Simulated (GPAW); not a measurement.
Ga2AsP (R3m), treated twice.

The structure is trigonal, space group R3m (No. 160). Conventional cell: a = 3.930 Å, b = 3.930 Å, c = 19.252 Å, α = 90.00°, β = 90.00°, γ = 120.00°. Ga has 3 P at 2.39 Å and 1 As at 2.45 Å nearest. Ga has 1 P at 2.36 Å and 3 As at 2.42 Å nearest. Nearest to P lie 4 Ga at 2.36 to 2.39 Å. As has 4 Ga at 2.42 to 2.45 Å nearest. Farther neighbours are not listed.

```cif
data_structure
_symmetry_space_group_name_H-M 'P 1'
_symmetry_Int_Tables_number 1
_cell_length_a 6.8066
_cell_length_b 6.8066
_cell_length_c 6.8066
_cell_angle_alpha 33.561
_cell_angle_beta 33.561
_cell_angle_gamma 33.561
_cell_volume 85.84
loop_
_atom_site_label
_atom_site_type_symbol
_atom_site_fract_x
_atom_site_fract_y
_atom_site_fract_z
_atom_site_occupancy
Ga1 Ga 0.99756 0.99756 0.99756 1
Ga2 Ga 0.50249 0.50249 0.50249 1
P3 P 0.62500 0.62500 0.62500 1
As4 As 0.12493 0.12493 0.12493 1
```

The cell and positions are those that the Materials Project relaxed with its own functionals (PBE, PBE+U or r2SCAN), kept fixed.

The first (GPAW, G0W0 on LDA, PAW, 4×4×4 mesh, 90 bands, screening to 60 eV, Godby-Needs plasmon pole) moved the gap on the mesh from 0.86 eV to 1.93 eV.

What gap does the second give (GPAW, one-shot PBE0 on LDA, PAW, 4×4×4 mesh, static)?

2.47 eV, that is +0.53 eV from the first. A hybrid holds a fixed share of exchange, and no screening is computed.

Measured cost of this study's runs, whether or not they are used above (GPAW, Ga2AsP, 4 atoms, cutoff 450 eV), all on 4 MPI ranks of Arm Neoverse V2, shared host:

| run | level | k-mesh | bands | screening cutoff | frequencies | wall time |
| --- | --- | --- | --- | --- | --- | --- |
| SCF | LDA | 8×8×8 | – | – | – | 20 s |
| states at fixed density | LDA | 4×4×4 | 204 | – | – | 33 s |
| G0W0 | LDA | 4×4×4 | 90 | 60 eV | plasmon pole | 69 s |
| hybrid levels | PBE0 on LDA | 4×4×4 | – | – | – | 3.2 s |

Each time is that of one step. Some steps read the files of earlier runs, which need not all be listed here.

[Paths, hosts, dates, memory and timing lines, banners, echoed tables and standing remarks are left out of the program output.]

[Logs are printed without paths, hosts, clocks, repeated set-up lines and the standing remarks that a program may print on its own settings, such as how far it seeks lower states.]

[Runs of the session that timed out or met a known fault of the program may be left out.]

[Hosts, paths, dates, database ids (printed as entryN), source tags and the programs' standing remarks are cut or masked in the printed files.]
